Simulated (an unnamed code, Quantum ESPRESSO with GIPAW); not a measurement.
# Working through the 9Be shielding tensor of BeI2

A GIPAW calculation (PBE, plane-wave PAW, Quantum ESPRESSO with GIPAW in a patched development version; no macroscopic shape term) gives this shielding tensor, in ppm and Cartesian axes, for one Be site of BeI2 (atom 5; BeI4; site symmetry 222):

```
     87.666        0.000        0.000
      0.000       87.690        0.000
      0.000        0.000       82.219
```

The cell is the Ibam form of a database entry, atoms relaxed, static and at 0 K, with no spin-orbit coupling beside its heavy atoms.

**Task.** Find the isotropic shielding, the principal values, span and skew, and the reduced anisotropy and asymmetry.

1. The isotropic value is a third of the trace: (87.666 + 87.690 + 82.219) / 3 = 85.86 ppm.

2. Line positions depend to first order on the symmetric part alone, (σ + σᵀ)/2, which here differs from the tensor by rounding at most. Less the isotropic value it is

```
      1.808        0.000        0.000
      0.000        1.832        0.000
      0.000        0.000       -3.639
```

3. For this traceless matrix D, let p = tr(D²)/6 = 3.311 and q = det(D)/2 = -6.025. With φ = arccos(q / p^(3/2)) / 3 = 59.78°, the eigenvalues are 2√p cos(φ + 120°·m): 1.83, 1.81 and -3.64. So σ11 = 82.22, σ22 = 87.67 and σ33 = 87.69 ppm.

4. Span Ω = σ33 − σ11 = 5.47 ppm. Skew κ = 3(σ_iso − σ22)/Ω = -0.99.

5. In the Haeberlen order, zz is the value farthest from σ_iso (82.22), yy the nearest (87.67). The reduced anisotropy is σ_zz − σ_iso = -3.64 ppm and η = (σ_yy − σ_xx)/(σ_zz − σ_iso) = 0.01.

6. From the shielding alone, a static powder pattern of a rigid site is 5.47 ppm wide, with its peak 0.02 ppm from the most shielded edge; the quadrupolar coupling of this nucleus reshapes it and can swamp it.

Measured cost of this study's runs, whether or not they are used above (PBE, BeI2, 6 atoms, k-mesh 5×5×5, cutoff 55 Ry), all on 2 MPI ranks of Arm Neoverse V1, shared host:

| program | run | wall time |
| --- | --- | --- |
| Quantum ESPRESSO's pw.x | SCF | 2.1 min |
| Quantum ESPRESSO's gipaw.x | NMR shieldings | 19 min |

Each time is that of one step. Some steps read the files of earlier runs, which need not all be listed here.

[Banner, clock, file and message-heading lines were taken out of the pw.x and gipaw.x logs.]

[Logs are printed without paths, hosts, clocks, repeated set-up lines and the standing remarks that a program may print on its own settings, such as how far it seeks lower states.]

[Hosts, paths, dates, database ids (printed as entryN), source tags and the programs' standing remarks are cut or masked in the printed files.]

[This study's Quantum ESPRESSO runs used a patched development version (8.0dev).]
